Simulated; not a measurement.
# Al2Se3 (Cc): V_Al (site 2), q = −1

Aim: the structure, spin and electronic states of V_Al (site 2) in Al2Se3 (Cc) with charge −1. The model is a cell of 80 host atoms with 1 Al taken out.

Program: an electronic-structure code. Level of theory: plane-wave PAW DFT, LDA and HSE06; relaxation and single points of a defect supercell at fixed charge in a uniform background. Results are calculated unless marked as measured.

Report form: the programs' logs are mostly left out.

In doubt: the hybrid run may have settled on a false gap or state (step 4), so the values of those runs are not to be relied on; a hybrid run on one k-point (step 4), which bears on gaps, levels and energies.

**1. Starting point**

The cell holds 79 atoms: 31 Al and 48 Se. Cell: a = 13.667 Å, b = 13.667 Å, c = 14.767 Å, α = 116.6°, β = 116.6°, γ = 59.6°. It derives from Al2Se3 (space group Cc). Nearest the centre at fractional (0.277, 0.681, 0.435): Se34 at 2.31 Å, Se27 at 2.43 Å, Se28 at 2.44 Å, Se26 at 2.44 Å, Al3 at 3.73 Å, Al4 at 3.84 Å, Al21 at 3.92 Å, Al31 at 3.92 Å. The cell carries charge −1.

Structure file:

Known beforehand: the electronic dielectric constant, principal values (5.82, 5.99, 6.22), and the static one, principal values (7.86, 8.62, 13.16), computed on the host (DFPT, PBEsol).

The cell's shortest repeat is 13.6 Å.

The total moment is held at 2 μB.

**2. Relaxation, LDA**

Each atom starts 0.08 Å or so off its site in a random direction. Forces are taken at the zone centre alone. The cell holds 1 electron more than the neutral one, with a uniform background that keeps it neutral on the whole. The moment is locked at 2 μB to get this spin state; other moments, where tried, are runs of their own.

A first try with fixed occupations did not converge (100 cycles in all, 6.2 s). This run has a Fermi–Dirac width of 0.01 eV.

qm1_M2.relax_smeared/input.yaml

```yaml
crystal:
  lattice:
    - [5.93062846, -3.39524773, 0.0057057]
    - [5.93062846, 3.39524773, 0.0057057]
    - [-3.82130704, 0.0, 6.3174388]
  atoms:
    - { symbol: Al, position: [0.554901, 0.362027, 0.870634] }
    - { symbol: Al, position: [0.362027, 0.554901, 0.370634] }
    - { symbol: Al, position: [0.864588, 0.734266, 0.883572] }
    - { symbol: Al, position: [0.734266, 0.864588, 0.383572] }
    - { symbol: Se, position: [0.911508, 0.090117, 0.011543] }
    - { symbol: Se, position: [0.090117, 0.911508, 0.511543] }
    - { symbol: Se, position: [0.242569, 0.415984, 0.985973] }
    - { symbol: Se, position: [0.415984, 0.242569, 0.485973] }
    - { symbol: Se, position: [0.574247, 0.749995, 0.998279] }
    - { symbol: Se, position: [0.749995, 0.574247, 0.498279] }
  supercell: [2, 2, 2]
  defects: [{ vacancy: 20 }]
total_charge: -1
basis:
  ecutwfc: 420
  xc_grid: 2
hamiltonian:
  xc: lda
kpoints:
  mp_grid: { grid: [1, 1, 1] }
magnetization:
  spin_polarized: true
  initial_magnetization: 2
  spin_locking: { lock_magnetization: hard }
scf:
  occupations: { method: fermi_dirac, width: 0.01 }
  max_iter: 100
output:
  forces: true
  charged_corrections:
    epsilon: [[5.87, 0.0, -0.13], [0.0, 5.99, 0.0], [-0.13, 0.0, 6.17]]
    static_epsilon: [[8.68, 0.0, -1.92], [0.0, 8.62, 0.0], [-1.92, 0.0, 12.34]]
    defect_position: [0.276776, 0.68142, 0.435636]
relax:
  f_tol: 0.02
  max_steps: 60
  random_displacement: { amplitude: 0.08, seed: 6661 }
checkpoint:
  write: "../qm1_M2.relax_smeared.run"
  compress: false
  write_wavefunctions: true
  write_every: 100000
```

Launch:

```bash
> dft run input.yaml --threads 32 --pin off --max-ram 131891MiB --backend cuda --events-out ev --progress --plain --runs-dir out
```

Elapsed: 10 s, on 1 × NVIDIA GB200 with 32 threads of Arm Neoverse V2, shared host; peak memory 2.4 GiB; 47 s of CPU time.

Step by step:

```csv
step,energy less that of the first step (eV),largest force component (eV/Å)
1,0.0000,2.1065
2,-2.3484,0.5749
3,-2.6273,0.1550
4,-2.6862,0.1687
5,-2.7343,0.1432
6,-2.7576,0.1031
7,-2.6534,0.3031
8,-2.7729,0.0228
9,-2.7741,0.0145
```

Relaxation step 7 was tried and not accepted.

The atoms that moved most (Å, from the sites as typed, ahead of the random displacement, the mean shift of all atoms taken out):

| atom | dx | dy | dz | length |
| --- | --- | --- | --- | --- |
| Se34 | -0.022 | 0.415 | -0.715 | 0.827 |
| Se55 | 0.089 | 0.095 | -0.128 | 0.183 |
| Al21 | -0.072 | -0.122 | 0.080 | 0.163 |
| Se10 | -0.067 | -0.092 | -0.112 | 0.159 |
| Al62 | 0.001 | -0.123 | 0.099 | 0.158 |
| Al22 | -0.011 | 0.103 | 0.104 | 0.147 |
| Se75 | -0.041 | -0.032 | 0.130 | 0.139 |
| Al3 | 0.012 | 0.062 | -0.124 | 0.139 |

The largest force component ends at 0.0145 eV/Å, within the tolerance of 0.02 eV/Å. The energy fell by 2.77 eV, counted from the randomly displaced start.

The atoms nearest to the centre after the run:

```
atom  distance (Å)
Se34         1.721
Se27         2.362
Se28         2.408
Se26         2.462
 Al3         3.656
Al21         3.783
 Al4         3.851
Al31         3.902
Se39         3.957
Al33         3.959
```

**3. Levels and charges at this geometry**

Defect states can disperse in a cell of this size, so the energy is taken again at a 2×2×2 shifted mesh, on the relaxed structure. This run also reports how far each state near the gap is spread, and the spin density at the nuclei.

The sampling is now a 2×2×2 shifted mesh.

qm1_M2.semi/input.yaml

```yaml
crystal:
  checkpoint: "../qm1_M2.relax_smeared.run"
  host: checkpoint
total_charge: -1
basis:
  ecutwfc: 420
  xc_grid: 2
hamiltonian:
  xc: lda
kpoints:
  mp_grid: { grid: [2, 2, 2], shift: [0.5, 0.5, 0.5] }
magnetization:
  spin_polarized: true
  initial_magnetization: 2
  spin_locking: { lock_magnetization: hard }
scf:
  occupations: { method: fermi_dirac, width: 0.01 }
  max_iter: 100
output:
  forces: true
  charged_corrections:
    epsilon: [[5.87, 0.0, -0.13], [0.0, 5.99, 0.0], [-0.13, 0.0, 6.17]]
    static_epsilon: [[8.68, 0.0, -1.92], [0.0, 8.62, 0.0], [-1.92, 0.0, 12.34]]
    defect_position: [0.276776, 0.68142, 0.435636]
  eigenvalues: true
  eigenstates: { localisation: true }
  efg: {}
checkpoint:
  write: "../qm1_M2.semi.run"
  compress: false
  write_wavefunctions: false
  write_every: 100000
```

The job ended after 13 s (1 × NVIDIA GB200 with 32 threads; peak memory 4.3 GiB).

Under LDA at a 2×2×2 shifted mesh the largest force component on this structure is 0.05 eV/Å.

States next to the filling edge at the first k-point, on the run's own zero (eigenstates.tsv). The participation number counts the atoms that a state is spread over, of 79; bands count from 0.

```csv
spin,band,energy (eV),occupation,participation,largest share on,share
down,424,4.715,1.00,19.0,Se24,0.13
down,425,4.759,1.00,16.6,Se75,0.14
down,426,4.864,1.00,8.8,Se28,0.31
down,427,4.994,1.00,12.3,Se74,0.17
down,428,5.064,1.00,8.8,Se25,0.19
down,429,5.096,1.00,12.7,Se15,0.16
down,430,5.242,0.01,5.0,Se34,0.40
down,431,5.554,0.00,3.6,Se34,0.41
down,432,7.432,0.00,65.9,Al60,0.03
down,433,7.466,0.00,58.0,Al50,0.04
down,434,7.709,0.00,61.3,Al41,0.04
up,426,4.826,1.00,10.7,Se28,0.26
up,427,4.887,1.00,12.6,Se34,0.21
up,428,4.992,1.00,14.8,Se74,0.16
up,429,5.038,1.00,14.4,Se34,0.13
up,430,5.074,1.00,18.6,Se15,0.11
up,431,5.114,1.00,13.4,Se34,0.16
up,432,7.426,0.00,65.6,Al60,0.03
up,433,7.458,0.00,59.3,Al50,0.04
up,434,7.700,0.00,62.1,Al41,0.03
up,435,7.715,0.00,64.8,Al70,0.03
up,436,7.739,0.00,63.1,Al51,0.03
```

Under LDA at the first k-point of a 2×2×2 shifted mesh, the highest filled state is spin up, spread over 13 of 79 atoms, and the lowest empty one, 0.13 eV above it, is spin down, spread over 5 of 79 atoms.

The largest moments in the atoms' spheres: Se34 0.45, Se27 0.20, Se45 0.09, Se26 0.07, Se24 0.02, Se28 0.02 μB.

Isotropic hyperfine couplings from the contact spin densities (Fermi contact term with core polarisation, no dipolar part), the largest:

```
atom  isotope  distance from the centre (Å)  contact spin density (e/Å³)  A (MHz)
Se27     77Se                          2.36                         1.38     87.6
Se34     77Se                          1.72                        0.996     63.2
Se26     77Se                          2.46                        0.644     40.9
Se45     77Se                          4.39                        0.439     27.8
Se64     77Se                          5.95                        0.334     21.2
Se36     77Se                          5.98                        0.308     19.5
 Al3     27Al                          3.66                       -0.130    -11.2
 Al4     27Al                          3.85                      -0.0613     -5.3
Se24     77Se                          6.90                       0.0785      5.0
Al62     27Al                          3.99                       0.0551      4.8
```

**4. Single point, HSE06**

Exact exchange opens the gap and lessens the self-interaction that spreads bound carriers; this run is a single point, since a relaxation would cost many times more. This run also reports how far each state near the gap is spread, and the spin density at the nuclei.

The sampling is now the zone centre alone.

qm1_M2.hyb/input.yaml, as its differences from qm1_M2.semi/input.yaml of step 3:

```diff
@@ -8,5 +8,5 @@
 hamiltonian:
-  xc: lda
+  xc: hse06
 kpoints:
-  mp_grid: { grid: [2, 2, 2], shift: [0.5, 0.5, 0.5] }
+  mp_grid: { grid: [1, 1, 1] }
 magnetization:
@@ -28,3 +28,3 @@
 checkpoint:
-  write: "../qm1_M2.semi.run"
+  write: "../qm1_M2.hyb.run"
   compress: false
```

Wall time 26 s (1 × NVIDIA GB200 with 32 threads); peak memory 3.3 GiB; 3.5 min of CPU time.

Under HSE06 at the zone centre alone the largest force component on this structure is 0.37 eV/Å, so it isn't at rest in these settings.

Under HSE06 at the zone centre alone, the highest filled state is spin down, spread over 15 of 79 atoms, and the lowest empty one, 0.73 eV above it, is spin down, spread over 3 of 79 atoms.

The largest moments in the atoms' spheres: Se34 0.56, Se27 0.23, Se45 0.10, Se26 0.06, Se24 0.01, Se46 0.01 μB.

Contact couplings A = (2/3) μ0 ge μB gN μN ρs / (2S h), for each element's most abundant magnetic isotope:

```
atom  isotope  distance from the centre (Å)  contact spin density (e/Å³)  A (MHz)
Se27     77Se                          2.36                         1.71    108.2
Se34     77Se                          1.72                         1.34     84.8
Se26     77Se                          2.46                         1.01     64.2
Se45     77Se                          4.39                        0.701     44.5
Se64     77Se                          5.95                        0.358     22.7
```

**5. Results**

| Quantity | Value |
| --- | --- |
| charge | −1 |
| total moment | 2.00 μB, locked in the input |
| energy over the lowest state of this charge, uncorrected | 0.52 eV |
| energy gained in the first finished relaxation of this state as set up | 2.77 eV, from the randomly displaced start |
| largest displacement from the ideal sites (LDA) | 0.83 Å |
| atoms nearest to the centre (LDA) | Se 1.72, Se 2.36, Se 2.41, Se 2.46, Al 3.66, Al 3.78 Å |
| highest filled state at the first k-point (LDA, 2×2×2 shifted mesh) | spin up, spread over 13 of 79 atoms |
| lowest empty state at the first k-point (LDA, 2×2×2 shifted mesh) | 0.13 eV above it, spin down, spread over 5 of 79 atoms |
| largest moment in an atom's sphere (LDA, 2×2×2 shifted mesh) | 0.45 μB on Se34, 1.7 Å from the centre |
| largest contact hyperfine coupling (LDA, 2×2×2 shifted mesh) | 88 MHz (77Se, Se27) |
| highest filled state at the first k-point (HSE06, zone centre alone) | spin down, spread over 15 of 79 atoms |
| lowest empty state at the first k-point (HSE06, zone centre alone) | 0.73 eV above it, spin down, spread over 3 of 79 atoms |
| largest moment in an atom's sphere (HSE06, zone centre alone) | 0.56 μB on Se34, 1.7 Å from the centre |

In words: At charge −1 the cell relaxes by 2.77 eV from its start (a figure that depends in part on that start) in its first finished relaxation; after the last one (LDA) atoms stand up to 0.83 Å from the ideal sites; at the first k-point (LDA, 2×2×2 shifted mesh) the highest filled state is spread over 13 of 79 atoms and the lowest empty one lies 0.13 eV above it. Another run of this charge, with another spin or start, lies 0.52 eV lower under HSE06 at the zone centre alone, so this is not the ground state. The energy fell by 2.774 eV from the randomly displaced start; against the sites as typed, Se34 ends farthest off, by 0.83 Å, once the mean shift is taken out. Fixed occupations did not converge here, and a width of 0.01 eV did. Limits (LDA results): LDA makes the gap too small and tends to spread out bound carriers.

[Logs are printed without paths, hosts, clocks, repeated set-up lines and the standing remarks that a program may print on its own settings, such as how far it seeks lower states.]

[Hosts, paths, dates, database ids (printed as entryN), source tags and the programs' standing remarks are cut or masked in the printed files.]

[A defect's name tells the site on which it was built; relaxed atoms can leave that site.]

[For some hosts the program warned that the k-mesh of the response run may be too coarse for force constants and the static dielectric constant; such warnings are not shown here.]
